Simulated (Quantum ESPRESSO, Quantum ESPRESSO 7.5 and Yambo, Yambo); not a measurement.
## Quasiparticle gap of TePb (Fm-3m) in Yambo

Aim: the G0W0 gap of TePb (Fm-3m) on PBE, step by step.

Calculated with Quantum ESPRESSO 7.5 and Yambo 5.3.0; PBE and many-body steps on it, plane waves.

**The experiments to reproduce.**

- Gap 0.19 eV: direct gap at L; earlier experiment (Expt. column of Table 1); 4 K; bulk crystal (literature value) (quoted in “Electronic band structure of epitaxial PbTe (111) thin films observed by angle-resolved photoemission spectroscopy”, 2017, arxiv:1704.07516).

- Gap 0.32 eV: direct gap at L; earlier experiment (Expt. column of Table 1); 300 K; bulk crystal (literature value) (quoted in “Electronic band structure of epitaxial PbTe (111) thin films observed by angle-resolved photoemission spectroscopy”, 2017, arxiv:1704.07516).

- Gap 0.37 eV: thermally activated gap from Seebeck maximum; Seebeck coefficient maximum; bulk crystal (Bridgman-grown p-type crystal, maximum near 450-500 K) (“Site-Specific Contributions to the Band Inversion in a Topological Crystalline Insulator”, 2015, arxiv:1506.06328).

## 1. The structure

Symmetry: Fm-3m, No. 225, cubic system. Conventional cell: a = 6.462 Å, b = 6.462 Å, c = 6.462 Å, α = 90.00°, β = 90.00°, γ = 90.00°. Te has 6 Pb at 3.23 Å nearest. Pb has 6 Te at 3.23 Å nearest. Farther neighbours and most contacts between anions are not listed.

The cell and positions come from the Crystallography Open Database and are kept as given unless a step says otherwise. Spin-orbit coupling is left out unless a step names it.

## 2. Ground state

This step: Quantum ESPRESSO 7.5; DFT, PBE, plane waves, norm-conserving pseudopotentials.

The ground-state density comes first.

File pw.in:

```
&control
  calculation = 'scf'
  prefix = 'x'
  outdir = 'o'
  pseudo_dir = 'pseudo'
/
&system
  ibrav = 0
  nat = 2
  ntyp = 2
  ecutwfc = 68.0
  nbnd = 20
  force_symmorphic = .true.
/
&electrons
  conv_thr = 1e-10
  electron_maxstep = 80
  mixing_beta = 0.5
/
ATOMIC_SPECIES
  Te 127.6 Te.upf
  Pb 207.2 Pb.upf
CELL_PARAMETERS angstrom
  -0.0000000000 3.2310000000 3.2310000000
  3.2310000000 0.0000000000 3.2310000000
  3.2310000000 3.2310000000 0.0000000000
ATOMIC_POSITIONS crystal
  Te 0.5000000000 0.5000000000 0.5000000000
  Pb 0.0000000000 0.0000000000 0.0000000000
K_POINTS automatic
  6 6 6 0 0 0
```

The run is started by

```
> OMP_NUM_THREADS=1 mpirun -n 4 pw.x -nk 4 -in pw.in > pw.out
```

The program printed:

```text
Program PWSCF v.7.5 starts

     This program is part of the open-source Quantum ESPRESSO suite
     for quantum simulation of materials; please cite
         "P. Giannozzi et al., J. Phys.:Condens. Matter 21 395502 (2009);
         "P. Giannozzi et al., J. Phys.:Condens. Matter 29 465901 (2017);
         "P. Giannozzi et al., J. Chem. Phys. 152 154105 (2020);
     in publications or presentations arising from this work. More details at
     Message from routine setup:
     using ibrav=0 with symmetry is DISCOURAGED, use correct ibrav instead

     G-vector sticks info

     bravais-lattice index     =            0
     lattice parameter (alat)  =       8.6348  a.u.
     unit-cell volume          =     455.2369 (a.u.)^3
     number of atoms/cell      =            2
     number of atomic types    =            2
     number of electrons       =        30.00
     number of Kohn-Sham states=           20
     kinetic-energy cutoff     =      68.0000  Ry
     charge density cutoff     =     272.0000  Ry
     scf convergence threshold =      1.0E-10
     mixing beta               =       0.5000
     number of iterations used =            8  plain     mixing
     Exchange-correlation= PBE
                           (   1   4   3   4   0   0   0)

     celldm(1)=   8.634771  celldm(2)=   0.000000  celldm(3)=   0.000000
     celldm(4)=   0.000000  celldm(5)=   0.000000  celldm(6)=   0.000000

     crystal axes: (cart. coord. in units of alat)
               a(1) = (  -0.000000   0.707107   0.707107 )
               a(2) = (   0.707107   0.000000   0.707107 )
               a(3) = (   0.707107   0.707107   0.000000 )

     reciprocal axes: (cart. coord. in units 2 pi/alat)
               b(1) = ( -0.707107  0.707107  0.707107 )
               b(2) = (  0.707107 -0.707107  0.707107 )
               b(3) = (  0.707107  0.707107 -0.707107 )
     Pseudo is Norm-conserving + core correction, Zval = 16.0
     Generated using ONCVPSP code by D. R. Hamann
     Using radial grid of 1294 points,  6 beta functions with:
     Pseudo is Norm-conserving + core correction, Zval = 14.0
     Generated using ONCVPSP code by D. R. Hamann
     Using radial grid of 1678 points,  6 beta functions with:
     Te               16.00   127.60000     Te( 1.00)
     Pb               14.00   207.20000     Pb( 1.00)

     48 Sym. Ops., with inversion, found

   Cartesian axes

     site n.     atom                  positions (alat units)
         1        Te     tau(   1) = (   0.7071068   0.7071068   0.7071068  )
         2        Pb     tau(   2) = (   0.0000000   0.0000000   0.0000000  )

     number of k points=    16
                       cart. coord. in units 2pi/alat
        k(    1) = (   0.0000000   0.0000000   0.0000000), wk =   0.0092593
        k(    2) = (   0.1178511   0.1178511  -0.1178511), wk =   0.0740741
        k(    3) = (   0.2357023   0.2357023  -0.2357023), wk =   0.0740741
        k(    4) = (  -0.3535534  -0.3535534   0.3535534), wk =   0.0370370
        k(    5) = (   0.2357023   0.0000000  -0.0000000), wk =   0.0555556
        k(    6) = (   0.3535534   0.1178511  -0.1178511), wk =   0.2222222
        k(    7) = (  -0.2357023  -0.4714045   0.4714045), wk =   0.2222222
        k(    8) = (  -0.1178511  -0.3535534   0.3535534), wk =   0.2222222
        k(    9) = (   0.0000000  -0.2357023   0.2357023), wk =   0.1111111
        k(   10) = (   0.4714045   0.0000000  -0.0000000), wk =   0.0555556
     [... 4 further rows ...]
        k(   15) = (  -0.1178511  -0.3535534   0.5892557), wk =   0.2222222
        k(   16) = (  -0.7071068   0.2357023   0.0000000), wk =   0.1111111

     Dense  grid:    34429 G-vectors     FFT dimensions: (  45,  45,  45)

     Initial potential from superposition of free atoms

     starting charge      29.9977, renormalised to      30.0000
     Starting wfcs are   18 randomized atomic wfcs +    2 random wfcs

     per-process dynamical memory:    27.3 Mb

     Self-consistent Calculation

     iteration #  1     ecut=    68.00 Ry     beta= 0.50

     Threshold (ethr) on eigenvalues was too large:
     Diagonalizing with lowered threshold

     total energy              =    -350.53295804 Ry
     estimated scf accuracy    <       0.03307597 Ry

     iteration #  2     ecut=    68.00 Ry     beta= 0.50

     total energy              =    -350.54051144 Ry
     estimated scf accuracy    <       0.00213289 Ry

     iteration #  3     ecut=    68.00 Ry     beta= 0.50

     total energy              =    -350.54090465 Ry
     estimated scf accuracy    <       0.00035802 Ry

     iteration #  4     ecut=    68.00 Ry     beta= 0.50

     total energy              =    -350.54093086 Ry
     estimated scf accuracy    <       0.00001706 Ry

     iteration #  5     ecut=    68.00 Ry     beta= 0.50

     total energy              =    -350.54093548 Ry
     estimated scf accuracy    <       0.00000181 Ry

     iteration #  6     ecut=    68.00 Ry     beta= 0.50

     total energy              =    -350.54093580 Ry
     estimated scf accuracy    <       0.00000003 Ry

     iteration #  7     ecut=    68.00 Ry     beta= 0.50

     total energy              =    -350.54093581 Ry
     estimated scf accuracy    <          1.4E-09 Ry

     iteration #  8     ecut=    68.00 Ry     beta= 0.50

     total energy              =    -350.54093581 Ry
     estimated scf accuracy    <          4.1E-10 Ry

     iteration #  9     ecut=    68.00 Ry     beta= 0.50

     total energy              =    -350.54093581 Ry
     estimated scf accuracy    <          1.6E-10 Ry

     iteration # 10     ecut=    68.00 Ry     beta= 0.50

     End of self-consistent calculation

          k = 0.0000 0.0000 0.0000 (  4285 PWs)   bands (ev):

   -27.1667 -27.1667 -27.1620 -27.1620 -27.1620  -7.6806  -7.6806  -7.6737
    -7.6737  -7.6737  -2.9887   3.4271   7.6943   7.6943   7.6943  13.1352
    13.1352  13.1352  14.8595  14.8595

          k = 0.1179 0.1179-0.1179 (  4327 PWs)   bands (ev):

   -27.1668 -27.1668 -27.1620 -27.1620 -27.1620  -7.6842  -7.6842  -7.6731
    -7.6698  -7.6698  -2.7526   2.7012   7.7642   7.7642   8.0794  11.9479
    12.1865  12.1865  14.7394  15.3801

          k = 0.2357 0.2357-0.2357 (  4299 PWs)   bands (ev):

   -27.1667 -27.1667 -27.1618 -27.1617 -27.1617  -7.6925  -7.6925  -7.6720
    -7.6609  -7.6609  -2.1083   1.3075   7.9744   7.9744   8.6528  10.5026
    10.8885  10.8885  15.6945  16.7809

          k =-0.3536-0.3536 0.3536 (  4338 PWs)   bands (ev):

     [... further k-points ...]

     highest occupied, lowest unoccupied level (ev):     9.0348    9.7706

!    total energy              =    -350.54093581 Ry
     estimated scf accuracy    <          1.6E-11 Ry

     The total energy is the sum of the following terms:
     one-electron contribution =    -133.49073418 Ry
     hartree contribution      =      81.89417001 Ry
     xc contribution           =     -89.25868060 Ry
     ewald contribution        =    -209.68569104 Ry

     convergence has been achieved in  10 iterations

     XML data file, charge density, pseudopotentials, collected wavefunctions

=------------------------------------------------------------------------------=
   JOB DONE.
=------------------------------------------------------------------------------=
```

Wall time 7.5 s (4 MPI ranks of Arm Neoverse V1, shared host); peak memory 0.27 GiB.

This step gave:

| Quantity | Value |
| --- | --- |
| total energy | -4769.3524 eV |
| gap | 0.7358 eV |
| k of the valence top | 0, 0, -0.5 |
| k of the conduction bottom | 0, 0, -0.5 |
| least direct gap | 0.7358 eV |

The gap is direct, at (0.000, 0.000, -0.500).

## 3. Bands along the symmetry lines

Levels along a band path, at the cheap level, show where the edges lie and whether the meshes to come will hold them.

File pw.in:

```
&control
  calculation = 'bands'
  prefix = 'x'
  outdir = 'o'
  pseudo_dir = 'pseudo'
/
&system
  ibrav = 0
  nat = 2
  ntyp = 2
  ecutwfc = 68.0
  nbnd = 21
  force_symmorphic = .true.
/
&electrons
  conv_thr = 1e-9
  electron_maxstep = 80
  diago_full_acc = .true.
  diago_thr_init = 5e-6
/
ATOMIC_SPECIES
  Te 127.6 Te.upf
  Pb 207.2 Pb.upf
CELL_PARAMETERS angstrom
  -0.0000000000 3.2310000000 3.2310000000
  3.2310000000 0.0000000000 3.2310000000
  3.2310000000 3.2310000000 0.0000000000
ATOMIC_POSITIONS crystal
  Te 0.5000000000 0.5000000000 0.5000000000
  Pb 0.0000000000 0.0000000000 0.0000000000
K_POINTS crystal
  50
  0.00000000 0.00000000 0.00000000 1
  0.06250000 0.00000000 0.06250000 1
  0.12500000 0.00000000 0.12500000 1
  0.18750000 0.00000000 0.18750000 1
  0.25000000 0.00000000 0.25000000 1
  0.31250000 0.00000000 0.31250000 1
  0.37500000 0.00000000 0.37500000 1
  0.43750000 0.00000000 0.43750000 1
  0.50000000 0.00000000 0.50000000 1
  0.51562500 0.03125000 0.51562500 1
  0.53125000 0.06250000 0.53125000 1
  0.54687500 0.09375000 0.54687500 1
  0.56250000 0.12500000 0.56250000 1
  0.57812500 0.15625000 0.57812500 1
  0.59375000 0.18750000 0.59375000 1
  0.60937500 0.21875000 0.60937500 1
  0.62500000 0.25000000 0.62500000 1
  0.37500000 0.37500000 0.75000000 1
  0.32812500 0.32812500 0.65625000 1
  0.28125000 0.28125000 0.56250000 1
  0.23437500 0.23437500 0.46875000 1
  0.18750000 0.18750000 0.37500000 1
  0.14062500 0.14062500 0.28125000 1
  0.09375000 0.09375000 0.18750000 1
  0.04687500 0.04687500 0.09375000 1
  0.00000000 0.00000000 0.00000000 1
  0.06250000 0.06250000 0.06250000 1
  0.12500000 0.12500000 0.12500000 1
  0.18750000 0.18750000 0.18750000 1
  0.25000000 0.25000000 0.25000000 1
  0.31250000 0.31250000 0.31250000 1
  0.37500000 0.37500000 0.37500000 1
  0.43750000 0.43750000 0.43750000 1
  0.50000000 0.50000000 0.50000000 1
  0.50000000 0.46875000 0.53125000 1
  0.50000000 0.43750000 0.56250000 1
  0.50000000 0.40625000 0.59375000 1
  0.50000000 0.37500000 0.62500000 1
  0.50000000 0.34375000 0.65625000 1
  0.50000000 0.31250000 0.68750000 1
  0.50000000 0.28125000 0.71875000 1
  0.50000000 0.25000000 0.75000000 1
  0.50000000 0.21875000 0.71875000 1
  0.50000000 0.18750000 0.68750000 1
  0.50000000 0.15625000 0.65625000 1
  0.50000000 0.12500000 0.62500000 1
  0.50000000 0.09375000 0.59375000 1
  0.50000000 0.06250000 0.56250000 1
  0.50000000 0.03125000 0.53125000 1
  0.50000000 0.00000000 0.50000000 1
```

The program printed:

```text
[banner, memory and clock lines left out]
Program PWSCF v.7.5 starts

     Atomic positions and unit cell read from directory:
     o/x.save/

     Message from routine setup:
     using ibrav=0 with symmetry is DISCOURAGED, use correct ibrav instead

     G-vector sticks info

     bravais-lattice index     =            0
     lattice parameter (alat)  =       8.6348  a.u.
     unit-cell volume          =     455.2369 (a.u.)^3
     number of atoms/cell      =            2
     number of atomic types    =            2
     number of electrons       =        30.00
     number of Kohn-Sham states=           21
     kinetic-energy cutoff     =      68.0000  Ry
     charge density cutoff     =     272.0000  Ry
     Exchange-correlation= PBE
                           (   1   4   3   4   0   0   0)

     celldm(1)=   8.634771  celldm(2)=   0.000000  celldm(3)=   0.000000
     celldm(4)=   0.000000  celldm(5)=   0.000000  celldm(6)=   0.000000

     crystal axes: (cart. coord. in units of alat)
               a(1) = (  -0.000000   0.707107   0.707107 )
               a(2) = (   0.707107   0.000000   0.707107 )
               a(3) = (   0.707107   0.707107   0.000000 )

     reciprocal axes: (cart. coord. in units 2 pi/alat)
               b(1) = ( -0.707107  0.707107  0.707107 )
               b(2) = (  0.707107 -0.707107  0.707107 )
               b(3) = (  0.707107  0.707107 -0.707107 )
     Pseudo is Norm-conserving + core correction, Zval = 16.0
     Generated using ONCVPSP code by D. R. Hamann
     Using radial grid of 1294 points,  6 beta functions with:
     Pseudo is Norm-conserving + core correction, Zval = 14.0
     Generated using ONCVPSP code by D. R. Hamann
     Using radial grid of 1678 points,  6 beta functions with:
     Te               16.00   127.60000     Te( 1.00)
     Pb               14.00   207.20000     Pb( 1.00)

     48 Sym. Ops., with inversion, found

   Cartesian axes

     site n.     atom                  positions (alat units)
         1        Te     tau(   1) = (   0.7071068   0.7071068   0.7071068  )
         2        Pb     tau(   2) = (   0.0000000   0.0000000   0.0000000  )

     number of k points=    50
                       cart. coord. in units 2pi/alat
        k(    1) = (   0.0000000   0.0000000   0.0000000), wk =   0.0400000
        k(    2) = (   0.0000000   0.0883883   0.0000000), wk =   0.0400000
        k(    3) = (   0.0000000   0.1767767   0.0000000), wk =   0.0400000
[...]
[... 38 further rows ...]
        k(   49) = (   0.0441942   0.7071068   0.0000000), wk =   0.0400000
        k(   50) = (   0.0000000   0.7071068   0.0000000), wk =   0.0400000

     Dense  grid:    34429 G-vectors     FFT dimensions: (  45,  45,  45)

     The potential is recalculated from file :
     o/x.save/charge-density

     Starting wfcs are   18 randomized atomic wfcs +    3 random wfcs

     Band Structure Calculation

     End of band structure calculation

          k = 0.0000 0.0000 0.0000 (  4285 PWs)   bands (ev):

   -27.1668 -27.1668 -27.1621 -27.1621 -27.1621  -7.6806  -7.6806  -7.6736
    -7.6736  -7.6736  -2.9887   3.4271   7.6943   7.6943   7.6943  13.1352
    13.1352  13.1352  14.8595  14.8595  14.8595

          k = 0.0000 0.0884 0.0000 (  4316 PWs)   bands (ev):

   -27.1669 -27.1668 -27.1621 -27.1621 -27.1621  -7.6822  -7.6801  -7.6740
[...]
13.1306  13.1306  14.5689  15.0840  15.0841

          k = 0.0000 0.1768 0.0000 (  4332 PWs)   bands (ev):

[...]
13.1696  13.1696  14.0464  15.6813  15.6813

          k =-0.0000 0.2652 0.0000 (  4300 PWs)   bands (ev):

[...]
k = 0.0000 0.4419-0.0000 (  4316 PWs)   bands (ev):

[...]
k =-0.0000 0.5303 0.0000 (  4308 PWs)   bands (ev):

[...]
k = 0.0000 0.6187-0.0000 (  4300 PWs)   bands (ev):

[...]
k = 0.4640 0.4640-0.0000 (  4277 PWs)   bands (ev):

[...]
k = 0.3315 0.3315-0.0000 (  4311 PWs)   bands (ev):

[...]
k = 0.3094 0.7071-0.0000 (  4304 PWs)   bands (ev):

[...]
k = 0.2210 0.7071-0.0000 (  4292 PWs)   bands (ev):

[...]
k = 0.1768 0.7071-0.0000 (  4288 PWs)   bands (ev):

[...]
k = 0.0442 0.7071 0.0000 (  4302 PWs)   bands (ev):

[...]
14.3614  14.5409  15.7079  19.3905  19.9014

          k = 0.0000 0.7071 0.0000 (  4264 PWs)   bands (ev):

   -27.1671 -27.1664 -27.1622 -27.1612 -27.1612  -7.7437  -7.6835  -7.6695
    -7.6479  -7.6479  -1.3089   1.7375   4.5370   6.2380   6.2380  12.3373
    14.5220  14.5220  15.7354  19.3032  20.0192

     XML data file, pseudopotentials, collected wavefunctions
```

It took 6.2 s on 4 MPI ranks; peak memory 0.24 GiB; 25 s of CPU time.

Numbers from this step:

* gap: 0.7358 eV
* k of the valence top: 0.5, 0.5, 0.5
* k of the conduction bottom: 0.5, 0.5, 0.5
* least direct gap: 0.7358 eV

The gap is 0.736 eV, as in the run before at this level.

Electronic bands along the path, in eV, zero at the top of the highest filled band:

| point | band 12 | band 13 | band 14 | band 15 | band 16 | band 17 | band 18 | band 19 |
| --- | --- | --- | --- | --- | --- | --- | --- | --- |
| Γ | -5.61 | -1.34 | -1.34 | -1.34 | 4.10 | 4.10 | 4.10 | 5.82 |
| halfway | -6.85 | -2.15 | -2.15 | -1.40 | 2.59 | 4.08 | 4.52 | 4.52 |
| X | -7.30 | -4.50 | -2.80 | -2.80 | 3.30 | 5.49 | 5.49 | 6.70 |
| halfway | -7.52 | -4.40 | -2.67 | -2.59 | 3.61 | 4.92 | 5.06 | 6.49 |
| U | -7.97 | -4.12 | -2.30 | -2.08 | 3.58 | 3.78 | 5.16 | 5.95 |
| jump to K | -7.97 | -4.12 | -2.30 | -2.08 | 3.58 | 3.78 | 5.16 | 5.95 |
| halfway | -7.32 | -2.46 | -0.76 | -0.14 | 1.34 | 1.64 | 4.25 | 6.17 |
| Γ | -5.61 | -1.34 | -1.34 | -1.34 | 4.10 | 4.10 | 4.10 | 5.82 |
| halfway | -7.02 | -1.18 | -1.18 | -0.66 | 2.13 | 2.46 | 2.46 | 6.01 |
| L | -8.59 | -0.89 | -0.89 | 0.00 | 0.74 | 1.27 | 1.27 | 8.43 |
| halfway | -8.33 | -2.77 | -2.56 | -0.46 | 1.33 | 3.57 | 4.02 | 6.89 |
| W | -7.99 | -3.78 | -3.78 | -0.36 | 1.67 | 5.24 | 5.24 | 6.88 |
| halfway | -7.66 | -4.31 | -3.13 | -1.85 | 3.68 | 3.93 | 5.80 | 6.29 |
| X | -7.30 | -4.50 | -2.80 | -2.80 | 3.30 | 5.49 | 5.49 | 6.70 |

The electronic bands as a text plot (rows in eV, shown from -8.0 to 5.8 only):

```
    5.5 |++        ++++    +     +++++++++++               + ++++
    5.0 |  ++   +++    ++++ ++                         +++++   +
    4.4 |+ +++++        +     +++     ++               +    + +
    3.8 | +   ++++     ++++      +++++  +             +      ++
    3.2 | +       +++++            ++    +++         +         ++
    2.7 |     ++           +       ++      ++       ++      +
    2.1 |  ++               ++   ++         +++     +      +
    1.5 |    +                +++            +++++++ ++++++
    0.9 |                                      ++++++
    0.4 |
   -0.2 |    *                *****          **************
   -0.8 |  **               *********      **  *****       **
   -1.4 |**** **           ***     ************   ***
   -2.0 |    ***         ***     **                 **       **
   -2.5 |       ***********     *                    **        **
   -3.1 |                   ****                       *     ****
   -3.7 |         *        *                            *****
   -4.3 |          ********                                 *****
   -4.8 |
   -5.4 |*                            **
   -6.0 | ***                      ***  ***
   -6.6 |    *                   **        *
   -7.1 |     *********         *           *                  **
   -7.7 |              ****   **             **           *****
         Γ           X  U|K            Γ         L        W     X
```

(Continued in part 2 of 3.)

[Paths, hosts, dates, memory and timing lines, banners, echoed tables and standing remarks are left out of the program output.]

[Logs are printed without paths, hosts, clocks, repeated set-up lines and the standing remarks that a program may print on its own settings, such as how far it seeks lower states.]

[Runs of the session that timed out or met a known fault of the program may be left out.]

[Hosts, paths, dates, database ids (printed as entryN), source tags and the programs' standing remarks are cut or masked in the printed files.]
